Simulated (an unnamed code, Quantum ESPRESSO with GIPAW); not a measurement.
## TlF: NMR parameters from first principles

Aim: the magnetic shielding of every site in TlF.

Main program and level: Quantum ESPRESSO with GIPAW 8.0dev (patched build); DFT, PBEsol, plane-wave PAW (pslibrary 1.0.0 recipes), scalar-relativistic, GIPAW; a patched development version of the program.

### 1. The structure

It takes space group I4/mmm (No. 139, tetragonal). Conventional cell: a = 3.804 Å, b = 3.804 Å, c = 6.120 Å, α = 90.00°, β = 90.00°, γ = 90.00°. Nearest to Tl lie 4 F at 2.69 Å. Nearest to F lie 4 Tl at 2.69 Å. Farther neighbours and most contacts between anions are not listed.

Structure file:

```cif
data_structure
_symmetry_space_group_name_H-M 'P 1'
_symmetry_Int_Tables_number 1
_cell_length_a 4.0742
_cell_length_b 4.0742
_cell_length_c 4.0742
_cell_angle_alpha 124.341
_cell_angle_beta 124.341
_cell_angle_gamma 82.633
_cell_volume 44.28
loop_
_atom_site_label
_atom_site_type_symbol
_atom_site_fract_x
_atom_site_fract_y
_atom_site_fract_z
_atom_site_occupancy
Tl1 Tl 0.00000 0.00000 0.00000 1
F2 F 0.50000 0.50000 0.00000 1
```

The cell is an entry of the Crystallography Open Database; it need not be the form that is stable at ambient conditions.

A relaxation of the atoms beforehand (Quantum ESPRESSO with GIPAW) moved none by more than 0.003 Å.

### 2. Ground state

The shielding is a linear response of the occupied states, which this run provides. It is converged far beyond what an energy needs, since the response uses the wavefunctions themselves. No empty states are asked for: the response is solved without them. The mesh has a spacing of 0.18 Å⁻¹ at most. The PAW files were made with ld1.x from the pslibrary 1.0.0 recipes, with GIPAW reconstruction switched on (the recipe of F slightly mended, as the packaged one fails to give a sound file).

scf.in

```
&control
  calculation = 'scf'
  prefix = 'x'
  outdir = './tmp/'
  pseudo_dir = './'
/
&system
  ibrav = 0
  nat = 2
  ntyp = 2
  ecutwfc = 55
  ecutrho = 330
  nbnd = 10
/
&electrons
  conv_thr = 1.0d-10
  mixing_beta = 0.7
  electron_maxstep = 100
/
ATOMIC_SPECIES
  Tl 204.380 Tl.pbesol-dn-kjpaw_psl.1.0.0-gipaw.UPF
  F 18.998 F.pbesol-n-kjpaw_psl.1.0.0-gipaw.UPF
CELL_PARAMETERS angstrom
  -1.90200000 1.90200000 3.06000000
  1.90200000 -1.90200000 3.06000000
  1.90200000 1.90200000 -3.06000000
ATOMIC_POSITIONS crystal
  Tl 0.00000000 0.00000000 0.00000000
  F 0.50000000 0.50000000 0.00000000
K_POINTS automatic
  13 13 13 0 0 0
```

Command:

```sh
$ mpirun -np 4 pw.x -nk 4 -in scf.in > scf.out
```

What it wrote:

```text
using ibrav=0 with symmetry is DISCOURAGED, use correct ibrav instead

     bravais-lattice index     =            0
     lattice parameter (alat)  =       7.6991  a.u.
     unit-cell volume          =     298.8127 (a.u.)^3
     number of atoms/cell      =            2
     number of atomic types    =            2
     number of electrons       =        20.00
     number of Kohn-Sham states=           10
     kinetic-energy cutoff     =      55.0000  Ry
     charge density cutoff     =     330.0000  Ry
     scf convergence threshold =      1.0E-10
     mixing beta               =       0.7000
     number of iterations used =            8  plain     mixing
     Exchange-correlation= SLA-PW-PSX-PSC
                           (   1   4  10   8   0   0   0)
[...]
Tl               13.00   204.38000     Tl( 1.00)
     F                 7.00    18.99800     F ( 1.00)

     16 Sym. Ops., with inversion, found
[...]
number of k points=   196

     Number of k-points >= 100: set verbosity='high' to print them.

     Dense  grid:    30273 G-vectors     FFT dimensions: (  45,  45,  45)

     Smooth grid:    16447 G-vectors     FFT dimensions: (  40,  40,  40)

     Check: negative core charge=   -0.000001

     Initial potential from superposition of free atoms

     starting charge      19.9956, renormalised to      20.0000
     Starting wfcs are   13 randomized atomic wfcs

     Self-consistent Calculation

     iteration #  1     ecut=    55.00 Ry     beta= 0.70
     Davidson diagonalization with overlap
     ethr =  1.00E-02,  avg # of iterations =  1.0

     total energy              =    -884.53663663 Ry
     estimated scf accuracy    <       0.30800060 Ry

     iteration #  2     ecut=    55.00 Ry     beta= 0.70
     Davidson diagonalization with overlap
     ethr =  1.54E-03,  avg # of iterations =  4.4

     total energy              =    -884.52872907 Ry
     estimated scf accuracy    <       0.89317391 Ry

     iteration #  3     ecut=    55.00 Ry     beta= 0.70
     Davidson diagonalization with overlap
     ethr =  1.54E-03,  avg # of iterations =  3.1

     total energy              =    -884.69990524 Ry
     estimated scf accuracy    <       0.00297388 Ry

[...]
total energy              =    -884.70116903 Ry
[...]
iteration # 11     ecut=    55.00 Ry     beta= 0.70
     Davidson diagonalization with overlap
     ethr =  9.28E-10,  avg # of iterations =  2.2

     total energy              =    -884.70116906 Ry
     estimated scf accuracy    <          3.0E-09 Ry

     iteration # 12     ecut=    55.00 Ry     beta= 0.70
     Davidson diagonalization with overlap
     ethr =  1.50E-11,  avg # of iterations =  4.1

     End of self-consistent calculation
     [one-electron energies left out]

!    total energy              =    -884.70116906 Ry
     total all-electron energy =    -40680.391644 Ry
     estimated scf accuracy    <          2.9E-11 Ry

     The total energy is the sum of the following terms:
     one-electron contribution =     -46.51624534 Ry
     hartree contribution      =      40.20231440 Ry
     xc contribution           =     -41.56056429 Ry
     ewald contribution        =    -112.30626434 Ry
     one-center paw contrib.   =    -724.52040949 Ry

     convergence has been achieved in  12 iterations
[...]
JOB DONE.
```

Run time: 29 s. Hardware: 4 MPI ranks of Arm Neoverse V2, shared host; peak memory 0.48 GiB; 1.9 min of CPU time.

It converged in 12 cycles to an estimated accuracy of 3e-11 Ry, on 196 irreducible k-points.

### 3. GIPAW: job nmr

The job finds the current that a weak uniform field induces (applied as a long wave, q_gipaw) and the field that this current makes at each nucleus. On atoms with p or d valence electrons much of the paramagnetic part arises close to the nucleus, where the PAW partial waves rebuild the true states. pawproj makes the reconstruction use the PAW data sets' own projectors.

nmr.in

```
&inputgipaw
  job = 'nmr'
  prefix = 'x'
  tmp_dir = './tmp/'
  restart_mode = 'from_scratch'
  verbosity = 'low'
  q_gipaw = 0.01
  spline_ps = .true.
  conv_threshold = 1.0d-11
  use_nmr_macroscopic_shape = .false.
  pawproj(1) = .true.
  pawproj(2) = .true.
/
```

Command:

```sh
$ mpirun -np 4 gipaw.x -in nmr.in > nmr.out
```

What it wrote:

```text
[banner, memory and clock lines left out]
[a note of our patched build left out]

     Parallelizing q-star over 1 images

     IMPORTANT: XC functional enforced from input :
     Exchange-correlation= PBESOL
                           (   1   4  10   8   0   0   0)
     Any further DFT definition will be discarded
     Please, verify this is what you really want

     Check: negative core charge=   -0.000001
[...]
alpha_pv=     41.8591 eV

     spline_ps is .false., expect some extrapolation errors

     q-space interpolation up to    66.00 Rydberg

     GIPAW job: nmr
     NMR macroscopic correction: no
[...]
Computing the magnetic susceptibility     isolve=0    ethr=  0.1000E-10
     Starting from scratch
     k-point #    1 of   196      pool #  1    cpu time:       0.7
[...]
End of magnetic susceptibility calculation

     f-sum rule (1st term):
           -18.3998         -0.0000         -0.0000
            -0.0000        -18.3998         -0.0000
            -0.0000         -0.0000        -18.3985

     f-sum rule (2nd term):
            -0.3641         -0.0000         -0.0000
            -0.0000         -0.3641         -0.0000
            -0.0000         -0.0000         -0.3654

     f-sum rule (should be   -18.7611):
           -18.7639         -0.0000         -0.0000
            -0.0000        -18.7639         -0.0000
            -0.0000         -0.0000        -18.7639

[... susceptibilities left out ...]
     Contributions to the NMR chemical shifts: -------------------------------

     Macroscopic shape contribution in ppm:                    0.00
             0.0000          0.0000          0.0000
             0.0000          0.0000          0.0000
             0.0000          0.0000          0.0000

     Core contribution in ppm:

     Atom  1  Tl  pos: (  0.000000  0.000000  0.000000)  core sigma:       10872.06
     Atom  2  F   pos: (  0.000000  0.000000  0.751074)  core sigma:         305.83

     Bare contribution in ppm:

     Atom  1  Tl  pos: (  0.000000  0.000000  0.000000)  bare sigma:         128.67
[...]
Atom  2  F   pos: (  0.000000  0.000000  0.751074)  bare sigma:          59.23
[...]
Diamagnetic contribution in ppm:

     Atom  1  Tl  pos: (  0.000000  0.000000  0.000000)  dia sigma:          31.75
[...]
Atom  2  F   pos: (  0.000000  0.000000  0.751074)  dia sigma:          42.38
[...]
Paramagnetic contribution in ppm:

     Atom  1  Tl  pos: (  0.000000  0.000000  0.000000)  para sigma:         411.87
[...]
Atom  2  F   pos: (  0.000000  0.000000  0.751074)  para sigma:          88.72
[...]
Paramagnetic US occ-occ contribution in ppm:

     Atom  1  Tl  pos: (  0.000000  0.000000  0.000000)  para_oo sigma:          -4.45
[...]
Atom  2  F   pos: (  0.000000  0.000000  0.751074)  para_oo sigma:           0.14
[...]
Paramagnetic US L_R Q_R contribution in ppm:

     Atom  1  Tl  pos: (  0.000000  0.000000  0.000000)  para_lq sigma:       -2034.06
[...]
Atom  2  F   pos: (  0.000000  0.000000  0.751074)  para_lq sigma:        -356.00
[...]
Total NMR chemical shifts in ppm: ---------------------------------------
     (adopting the Simpson convention for anisotropy and asymmetry)-----------

     Atom  1  Tl  pos: (  0.000000  0.000000  0.000000)  Total sigma:        9405.84
          9521.8999          0.0000          0.0000
             0.0000       9521.8999          0.0000
             0.0000          0.0000       9173.7139

     Tl      1    anisotropy:   -348.19    eta:    0.0000
[...]
Atom  2  F   pos: (  0.000000  0.000000  0.751074)  Total sigma:         140.30
           121.7324          0.0000          0.0000
            -0.0000        121.7324          0.0000
            -0.0000          0.0000        177.4212

     F       2    anisotropy:     55.69    eta:    0.0000
[...]
```

It took 8.4 min on 4 MPI ranks; peak memory 0.28 GiB.

The f-sum rule is met to 0.0028 of 18.8 (0.01 %). Converged shieldings require that this miss be small, but a small miss does not prove them.

From the symmetric part of each tensor, with principal values σ11 ≤ σ22 ≤ σ33: σ_iso is their mean, the span is σ33 − σ11 and the skew 3(σ_iso − σ22)/span. (gipaw.x prints an anisotropy in another convention.)

```tsv
site	atom no.	atoms in cell	σ_iso (ppm)	span (ppm)	skew
Tl	1	1	9406	348	-1.00
F	2	1	140.3	55.7	1.00
```

The macroscopic shape term is switched off. For a spherical sample the valence susceptibility of this run would add about 12 ppm to every site, a rough estimate, since the susceptibility converges slowly and lacks part of the PAW terms. Differences within the crystal don't depend on it, but shieldings of different compounds can't be compared to better than a few ppm without it.

An axis of order three or more runs through Tl and F, so two principal values coincide and the skew is ±1. In this run the largest span among the lighter atoms is that of F (site symmetry 4/mmm), with principal values 121.7, 121.7 and 177.4 ppm.

### 4. NMR parameters by site

Covalently bonded atoms count as neighbours within 1.18 times the sum of their radii. Otherwise a cation's neighbours lie within 1.2 times its shortest bond (1.3 for large cations, each anion's radius taken off where they differ), and an anion's are the cations that count it.

```tsv
site	atom no.	atoms in cell	surroundings	bonds (Å)	σ_iso (ppm)
Tl	1	1	TlF6	2.69 to 3.06	9406
F	2	1	bound to Tl6	2.69 to 3.06	140.3
```

Simulated spectrum: 19F MAS at 62.5 kHz, 20 T (801.6 MHz), lines broadened by 2 ppm; the axis counts ppm from the isotropic position of F, as −Δσ; rigid lattice, with dipolar and J couplings left out. Lines over 1.5 % of the strongest (ppm: area): 78.0: 0.02, 0.0: 1.00. Spinning sidebands lie 78.0 ppm apart.

Simulated spectrum: 205Tl MAS at 5 kHz, 11.7 T (292.2 MHz), lines broadened by 3 ppm; the axis counts ppm from the isotropic position of Tl, as −Δσ; rigid lattice, with dipolar and J couplings left out. Its lines over 1.5 % of the strongest:

```tsv
offset (ppm)	area
257	0.02
240	0.04
222	0.09
205	0.16
188	0.24
171	0.27
154	0.23
137	0.21
120	0.16
103	0.34
86	0.19
68	0.28
51	0.31
34	0.22
17	0.30
0	0.47
-17	0.31
-34	0.21
-51	0.43
-68	0.70
-86	1.00
-103	0.98
-120	0.43
-137	0.12
-154	0.04
```

Spinning sidebands lie 17.1 ppm apart.

### 5. Other settings and structures

Each row names what was changed: another mesh tests the sampling of the zone; another cutoff tests the basis; GIPAW's default projectors test the reconstruction.

Changes of σ_iso (ppm) against the run above (PBEsol, cutoffs 55 and 330 Ry, mesh 13×13×13, 35 min). Times are CPU times of pw.x and gipaw.x together, on 4 MPI ranks of Arm Neoverse V2, shared host; on a shared host they are rough. A run is marked as doubtful where the f-sum miss passes 0.015 electrons, or that much for each three atoms in larger cells (with Tl, Pb, Hg, Bi or Sn a third of that, or a mesh spacing over 0.26 Å⁻¹), or where the susceptibility is unphysically large.

```tsv
run	CPU time	f-sum miss	Tl	F
mesh 16×16×16	60 min	0.0028	+0.0	-0.0
cutoffs 45 and 320 Ry	28 min	0.0032	-1.5	-0.3
mesh 8×8×8 (marked)	10 min	0.0036	-0.7	-3.6
GIPAW's own projectors	33 min	0.0028	+12.7	-0.3
```

The largest move is +12.7 ppm, on Tl, from GIPAW's own projectors.

### 6. Summary of results

| Property | Result |
| --- | --- |
| 19F shielding without shape term | 140.3 ppm |
| 205Tl shielding without shape term | 9406 ppm |

19F has one site (bound to Tl6), with isotropic shielding 140.3 ppm (shape term left out). A shift needs a reference, δ = σ_ref − σ, fixed on measured compounds; for 19F of this kind at this level too few were at hand, or they scattered too widely about a line, so none is given. Going to mesh 16×16×16 changes no isotropic shielding by more than 0.033 ppm, so the main run is converged in that respect. A higher cutoff was not carried through on these files. The cheaper run with cutoffs 45 and 320 Ry takes about 80 % of the time and is off by 0.32 ppm on F, and by 1.5 ppm at most. Spin-orbit coupling is missing, which matters for Tl and for the light atoms bound to such centres. The scalar-relativistic files are used with non-relativistic response operators, which weighs most on the heavy atoms' own shieldings. This build of gipaw.x prints that it is not audited and that its numbers are no references by themselves. It also reports spline_ps as false although the input sets it; why was not traced.

[Banner, clock, file and message-heading lines were taken out of the pw.x and gipaw.x logs.]

[Logs are printed without paths, hosts, clocks, repeated set-up lines and the standing remarks that a program may print on its own settings, such as how far it seeks lower states.]

[Hosts, paths, dates, database ids (printed as entryN), source tags and the programs' standing remarks are cut or masked in the printed files.]

[Where no reference line passes its bar on scatter, no shift is given, so a measured shift of this compound may stand uncompared.]
